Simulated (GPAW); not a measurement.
# A GW run on SnO2 (Cassiterite) in GPAW, with inputs changed

Aim: change inputs of a GW run on SnO2 (Cassiterite) and see what moves.

Main program and level: GPAW 26.7.0; PBE and many-body steps on it, plane waves.

## (1) The structure

The structure is tetragonal, space group P4_2/mnm (No. 136). Conventional cell: a = 4.738 Å, b = 4.738 Å, c = 3.187 Å, α = 90.00°, β = 90.00°, γ = 90.00°. Nearest to Sn lie 6 O at 2.05 to 2.06 Å. Nearest to O lie 3 Sn at 2.05 to 2.06 Å. Farther neighbours and most contacts between anions are not listed.

Coordinates:

```
Sn O
1.0
     4.73800    0.00000    0.00000
     0.00000    4.73800    0.00000
     0.00000    0.00000    3.18650
Sn O
2 4
Direct
  0.00000 0.00000 0.00000
  0.50000 0.50000 0.50000
  0.30710 0.30710 0.00000
  0.19290 0.80710 0.50000
  0.69290 0.69290 0.00000
  0.80710 0.19290 0.50000
```

The cell and positions come from the Crystallography Open Database and are kept as given unless a step says otherwise.

## (2) Base

This step: GPAW 26.7.0; G0W0 on PBE, plane waves, PAW.

Now the one-shot GW correction: screening in the RPA, then the self-energy of the levels asked for.

File run.py:

```python
import json
import numpy as np
from gpaw.mpi import world
from gpaw.response.g0w0 import G0W0

gw = G0W0('full.gpw',
    filename='gw',
    kpts=[0],
    bands=(24, 28),
    ecut=60,
    nbands=75,
    integrate_gamma='WS',
    ppa=True)
gw.calculate()
res = {mode: {k: v for k, v in r.items() if k != 'sigma_eskwn'}
       for mode, r in gw.all_results.items()}

if world.rank == 0:
    with open('result.json', 'w') as f:
        json.dump(res, f, default=lambda x: x.tolist())
```

Command:

```sh
$ mpirun -n 8 gpaw python run.py
```

Numbers of over 12 decimals in the logs are rounded to 6 here.

Log:

```text
Using integrator: PointIntegrator
FrequencyGridDescriptor(from 0.000+0.000j to 0.000+27.211j eV, 2 points)
Nonperiodic BCs:  [False False False]
Using integrator: PointIntegrator
FrequencyGridDescriptor(from 0.000+0.000j to 0.000+27.211j eV, 2 points)
Nonperiodic BCs:  [False False False]
  ___  _ _ _
 |   || | | |
 | | || | | |
 |__ ||_____|
 |___|

BZ k-points: Symmetries present (total): 8

  [... matrices ...]
96 k-points: 4 x 4 x 6 Monkhorst-Pack grid + [1/8,1/8,1/12]
28 k-points in the irreducible part of the Brillouin zone
       k-points in crystal coordinates                weights
   0:     0.00000000    0.00000000    0.00000000          1/96
   1:     0.00000000    0.00000000    0.16666667          2/96
   2:     0.00000000    0.00000000    0.33333333          2/96
   3:     0.00000000    0.00000000    0.50000000          1/96
   4:     0.25000000   -0.25000000    0.00000000          2/96
   5:     0.25000000   -0.25000000    0.16666667          4/96
   6:     0.25000000   -0.25000000    0.33333333          4/96
   7:     0.25000000   -0.25000000    0.50000000          2/96
   8:     0.25000000    0.00000000    0.00000000          4/96
   9:     0.25000000    0.00000000    0.16666667          8/96
          ...
  27:     0.50000000    0.50000000    0.50000000          1/96

Distributing spins, k-points and bands (1 x 1 x 4) over 8 processes
Number of blocks: 1

Quasi particle states:
k-points (IBZ indices): [0]
Band range: (24, 28)
  [... matrices ...]
Computational parameters:
Plane wave cut-off: 60 eV
Number of bands: 75
Coulomb cutoff: None
Broadening: 0.1 eV

fxc modes: GW
Kernel: RPA
Using Godby-Needs plasmon-pole approximation:
  Fitting energy: i*E0, E0 = 1.000 Hartree
Summing all q:

Calculating screened Coulomb potential
No Coulomb truncation
FrequencyGridDescriptor(from 0.000+0.000j to 0.000+27.211j eV, 2 points)
Removing empty qpoint cache files...

Calculating chi0 body with:
    Ground state adapter containing:
    Number of spins: 1
    Number of kpoints: 96
    Number of irreducible kpoints: 28
    Number of completely occupied states: 26
    Number of partially occupied states: 26
    Occupied states memory: 5.784302 M / cpu

    Linear response parametrization:
    q_c: [0.0, 0.0, 1.3877787807814457e-17]
    Number of frequency points: 2
    Planewave cutoff: 60.0
    Number of bands: 75
    Number of planewaves: 69
    Broadening (eta): 1e-06
    comm.size: 8
    kncomm.size: 8
    blockcomm.size: 1

    Memory estimate of potentially large arrays:
        chi0_wGG: 0.145294 M / cpu
Integrating chi0 body.

Symmetries of q_c:
    Direct symmetries (Uq -> q): 8
    Indirect symmetries (TUq -> q): 0
In total 8 allowed symmetries.

  [... matrices ...]
28 groups of equivalent kpoints. 70.833333% reduction.

Integral kind: response function
Integrating chi0 head and wings.

Symmetries of q_c:
    Direct symmetries (Uq -> q): 8
    Indirect symmetries (TUq -> q): 0
In total 8 allowed symmetries.

  [... matrices ...]
28 groups of equivalent kpoints. 70.833333% reduction.

Integral kind: response function wings

Calculating chi0 body with:
    Ground state adapter containing:
    Number of spins: 1
    Number of kpoints: 96
    Number of irreducible kpoints: 28
    Number of completely occupied states: 26
    Number of partially occupied states: 26
    Occupied states memory: 5.784302 M / cpu

[... the further q-points ...]

Results:
f:      Occupation numbers
eps:     KS-eigenvalues [eV]
vxc:     KS vxc [eV]
exx:     Exact exchange [eV]
sigma:   Self-energies [eV]
dsigma:  Self-energy derivatives
Z:       Renormalization factors
qp:      QP-energies [eV]

k-point 0 (0): (0.000, 0.000, 0.000)                GW
band       f     eps     vxc     exx   sigma  dsigma       Z      qp
                                                                   GW
  24   1.000   5.303 -20.766 -26.379   5.160  -0.274   0.785   4.947
  25   1.000   6.074 -21.162 -27.153   5.459  -0.275   0.784   5.657
  26   0.000   7.386 -18.524 -14.483  -2.492  -0.181   0.847   8.698
  27   0.000  12.259 -17.797 -12.104  -3.399  -0.199   0.834  14.173
```

The job ended after 62 s (8 MPI ranks of Arm Neoverse V2, shared host; peak memory 2.5 GiB).

This step gave:

| Quantity | Value |
| --- | --- |
| G0W0 gap on the points computed | 3.041 eV |
| least direct G0W0 gap on the computed points | 3.041 eV |
| Z at the valence top | 0.7843 |
| Z at the conduction bottom | 0.8469 |
| starting gap on the mesh | 1.311 eV |
| k of the valence top | 0, 0, 0 |
| k of the conduction bottom | 0, 0, 0 |

The gap on the mesh goes from 1.31 eV to 3.04 eV, a correction of +1.73 eV.

## (3) Fit frequency of the plasmon pole

Changes to run.py since step 2:

```diff
@@ -9,6 +9,7 @@
     bands=(24, 28),
-    ecut=60,
-    nbands=75,
+    ecut=80,
+    nbands=116,
     integrate_gamma='WS',
-    ppa=True)
+    ppa=True,
+    E0=10.0)
 gw.calculate()
```

Command:

```sh
$ mpirun -n 8 gpaw python run.py
```

Log:

```text
Using integrator: PointIntegrator
FrequencyGridDescriptor(from 0.000+0.000j to 0.000+10.000j eV, 2 points)
Nonperiodic BCs:  [False False False]
Using integrator: PointIntegrator
FrequencyGridDescriptor(from 0.000+0.000j to 0.000+10.000j eV, 2 points)
Nonperiodic BCs:  [False False False]
  ___  _ _ _
 |   || | | |
 | | || | | |
 |__ ||_____|
 |___|

BZ k-points: Symmetries present (total): 8

  [... matrices ...]
96 k-points: 4 x 4 x 6 Monkhorst-Pack grid + [1/8,1/8,1/12]
28 k-points in the irreducible part of the Brillouin zone
       k-points in crystal coordinates                weights
   0:     0.00000000    0.00000000    0.00000000          1/96
   1:     0.00000000    0.00000000    0.16666667          2/96
   2:     0.00000000    0.00000000    0.33333333          2/96
[...]
9:     0.25000000    0.00000000    0.16666667          8/96
          ...
  27:     0.50000000    0.50000000    0.50000000          1/96

Distributing spins, k-points and bands (1 x 1 x 4) over 8 processes
Number of blocks: 1

Quasi particle states:
k-points (IBZ indices): [0]
Band range: (24, 28)
  [... matrices ...]
Computational parameters:
Plane wave cut-off: 80 eV
Number of bands: 116
Coulomb cutoff: None
Broadening: 0.1 eV

fxc modes: GW
Kernel: RPA
Using Godby-Needs plasmon-pole approximation:
  Fitting energy: i*E0, E0 = 0.367 Hartree
Summing all q:

Calculating screened Coulomb potential
No Coulomb truncation
FrequencyGridDescriptor(from 0.000+0.000j to 0.000+10.000j eV, 2 points)
Removing empty qpoint cache files...

Calculating chi0 body with:
    Ground state adapter containing:
    Number of spins: 1
    Number of kpoints: 96
    Number of irreducible kpoints: 28
    Number of completely occupied states: 26
    Number of partially occupied states: 26
    Occupied states memory: 5.784302 M / cpu

    Linear response parametrization:
    q_c: [0.0, 0.0, 1.3877787807814457e-17]
    Number of frequency points: 2
    Planewave cutoff: 80.0
    Number of bands: 116
    Number of planewaves: 113
    Broadening (eta): 1e-06
    comm.size: 8
    kncomm.size: 8
    blockcomm.size: 1

    Memory estimate of potentially large arrays:
        chi0_wGG: 0.389679 M / cpu
Integrating chi0 body.

Symmetries of q_c:
    Direct symmetries (Uq -> q): 8
    Indirect symmetries (TUq -> q): 0
In total 8 allowed symmetries.

  [... matrices ...]
28 groups of equivalent kpoints. 70.833333% reduction.

Integral kind: response function
Integrating chi0 head and wings.

Symmetries of q_c:
    Direct symmetries (Uq -> q): 8
    Indirect symmetries (TUq -> q): 0
In total 8 allowed symmetries.

  [... matrices ...]
28 groups of equivalent kpoints. 70.833333% reduction.

Integral kind: response function wings

Calculating chi0 body with:
    Ground state adapter containing:
    Number of spins: 1
    Number of kpoints: 96
    Number of irreducible kpoints: 28
    Number of completely occupied states: 26
    Number of partially occupied states: 26
[... the further q-points ...]

Results:
f:      Occupation numbers
eps:     KS-eigenvalues [eV]
vxc:     KS vxc [eV]
exx:     Exact exchange [eV]
sigma:   Self-energies [eV]
dsigma:  Self-energy derivatives
Z:       Renormalization factors
qp:      QP-energies [eV]

k-point 0 (0): (0.000, 0.000, 0.000)                GW
band       f     eps     vxc     exx   sigma  dsigma       Z      qp
                                                                   GW
  24   1.000   5.303 -20.766 -26.379   5.067  -0.321   0.757   4.889
  25   1.000   6.074 -21.162 -27.153   5.367  -0.321   0.757   5.602
  26   0.000   7.386 -18.524 -14.483  -2.587  -0.213   0.825   8.584
  27   0.000  12.259 -17.797 -12.104  -3.640  -0.239   0.807  13.916
```

It took 1.8 min on 8 MPI ranks; peak memory 2.6 GiB.

Numbers from this step:

```yaml
g0w0_gap_on_the_points_computed: 2.982 eV
least_direct_g0w0_gap_on_the_computed_points: 2.982 eV
z_at_the_valence_top: 0.7572
z_at_the_conduction_bottom: 0.8247
starting_gap_on_the_mesh: 1.311 eV
k_of_the_valence_top: 0, 0, 0
k_of_the_conduction_bottom: 0, 0, 0
```

Against G0W0 in GPAW (4×4×6 mesh, 75 bands, screening to 60 eV, Godby-Needs plasmon pole), the gap moves by −0.058 eV.

## (4) Response cutoff of 2 eV

Changes to run.py since step 3:

```diff
@@ -9,7 +9,6 @@
     bands=(24, 28),
-    ecut=80,
-    nbands=116,
+    ecut=2,
+    nbands=46,
     integrate_gamma='WS',
-    ppa=True,
-    E0=10.0)
+    ppa=True)
 gw.calculate()
```

Command:

```sh
$ mpirun -n 8 gpaw python run.py
```

Log:

```text
Using integrator: PointIntegrator
FrequencyGridDescriptor(from 0.000+0.000j to 0.000+27.211j eV, 2 points)
Nonperiodic BCs:  [False False False]
Using integrator: PointIntegrator
FrequencyGridDescriptor(from 0.000+0.000j to 0.000+27.211j eV, 2 points)
Nonperiodic BCs:  [False False False]
  ___  _ _ _
 |   || | | |
 | | || | | |
 |__ ||_____|
 |___|

BZ k-points: Symmetries present (total): 8

  [... matrices ...]
96 k-points: 4 x 4 x 6 Monkhorst-Pack grid + [1/8,1/8,1/12]
28 k-points in the irreducible part of the Brillouin zone
       k-points in crystal coordinates                weights
   0:     0.00000000    0.00000000    0.00000000          1/96
   1:     0.00000000    0.00000000    0.16666667          2/96
   2:     0.00000000    0.00000000    0.33333333          2/96
[...]
9:     0.25000000    0.00000000    0.16666667          8/96
          ...
  27:     0.50000000    0.50000000    0.50000000          1/96

Distributing spins, k-points and bands (1 x 1 x 4) over 8 processes
Number of blocks: 1

Quasi particle states:
k-points (IBZ indices): [0]
Band range: (24, 28)
  [... matrices ...]
Computational parameters:
Plane wave cut-off: 2 eV
Number of bands: 46
Coulomb cutoff: None
Broadening: 0.1 eV

fxc modes: GW
Kernel: RPA
Using Godby-Needs plasmon-pole approximation:
  Fitting energy: i*E0, E0 = 1.000 Hartree
Summing all q:

Calculating screened Coulomb potential
No Coulomb truncation
FrequencyGridDescriptor(from 0.000+0.000j to 0.000+27.211j eV, 2 points)
Removing empty qpoint cache files...

Calculating chi0 body with:
    Ground state adapter containing:
    Number of spins: 1
    Number of kpoints: 96
    Number of irreducible kpoints: 28
    Number of completely occupied states: 26
    Number of partially occupied states: 26
    Occupied states memory: 5.784302 M / cpu

    Linear response parametrization:
    q_c: [0.0, 0.0, 1.3877787807814457e-17]
    Number of frequency points: 2
    Planewave cutoff: 2.0
    Number of bands: 46
    Number of planewaves: 1
    Broadening (eta): 1e-06
    comm.size: 8
    kncomm.size: 8
    blockcomm.size: 1

    Memory estimate of potentially large arrays:
        chi0_wGG: 3.0517578125e-05 M / cpu
Integrating chi0 body.

Symmetries of q_c:
    Direct symmetries (Uq -> q): 8
    Indirect symmetries (TUq -> q): 0
In total 8 allowed symmetries.

  [... matrices ...]
28 groups of equivalent kpoints. 70.833333% reduction.

Integral kind: response function
Integrating chi0 head and wings.

Symmetries of q_c:
    Direct symmetries (Uq -> q): 8
    Indirect symmetries (TUq -> q): 0
In total 8 allowed symmetries.

  [... matrices ...]
28 groups of equivalent kpoints. 70.833333% reduction.

Integral kind: response function wings

Calculating chi0 body with:
    Ground state adapter containing:
    Number of spins: 1
    Number of kpoints: 96
    Number of irreducible kpoints: 28
    Number of completely occupied states: 26
    Number of partially occupied states: 26
    Occupied states memory: 5.784302 M / cpu

    Linear response parametrization:
    q_c: [0.0, 0.0, 0.166667]
    Number of frequency points: 2
    Planewave cutoff: 2.0
    Number of bands: 46
    Number of planewaves: 1
    Broadening (eta): 1e-06
    comm.size: 8
    kncomm.size: 8
    blockcomm.size: 1

    Memory estimate of potentially large arrays:
        chi0_wGG: 3.0517578125e-05 M / cpu
Integrating chi0 body.

Symmetries of q_c:
    Direct symmetries (Uq -> q): 4
    Indirect symmetries (TUq -> q): 0
In total 4 allowed symmetries.

  [... matrices ...]
42 groups of equivalent kpoints. 56.25% reduction.

Integral kind: response function

[... 2 further calls ...]

--- the script ended with ---
ValueError: zero-size array to reduction operation maximum which has no identity
```

It took 15 s on 8 MPI ranks; peak memory 2.3 GiB.

The run stopped with an error after 15 s.

The program's words: ValueError: zero-size array to reduction operation maximum which has no identity

The fault put into this input: response cutoff of 2 eV.

## (5) Side by side

Times are wall times on 8 MPI ranks of Arm Neoverse V2, shared host, good to a factor of about two.

```tsv
run	mesh	bands	screening cutoff (eV)	DFT gap (eV)	gap on the mesh (eV)	direct (eV)	time
base	4×4×6	75	60	1.311	3.041	3.041	62 s
fit frequency of the plasmon pole	4×4×6	116	80	1.311	2.982	2.982	1.8 min
```

## (6) What came out

| Property | Result |
| --- | --- |
| base | 3.041 eV |
| fit frequency of the plasmon pole | 2.982 eV |
| known limits | not at the basis limit; no spin-orbit coupling |

Fit frequency of the plasmon pole: −0.058 eV against base (keys changed: ecut_chi, nbands and E0; the shift is their joint effect). Bands and cutoff are finite, so the gap is not at the basis limit. The miss can reach some tenths of an eV and take either sign; the mesh is an error of its own. These stock PAW sets were not made for GW. In the G0W0 runs levels were corrected at 1 k point alone, so a gap called «on the mesh» is the least over those, and an edge elsewhere would be missed. The many-body steps are scalar-relativistic: spin-orbit coupling is not in them.

[Paths, hosts, dates, memory and timing lines, banners, echoed tables and standing remarks are left out of the program output.]

[Logs are printed without paths, hosts, clocks, repeated set-up lines and the standing remarks that a program may print on its own settings, such as how far it seeks lower states.]

[Runs of the session that timed out or met a known fault of the program may be left out.]

[Hosts, paths, dates, database ids (printed as entryN), source tags and the programs' standing remarks are cut or masked in the printed files.]
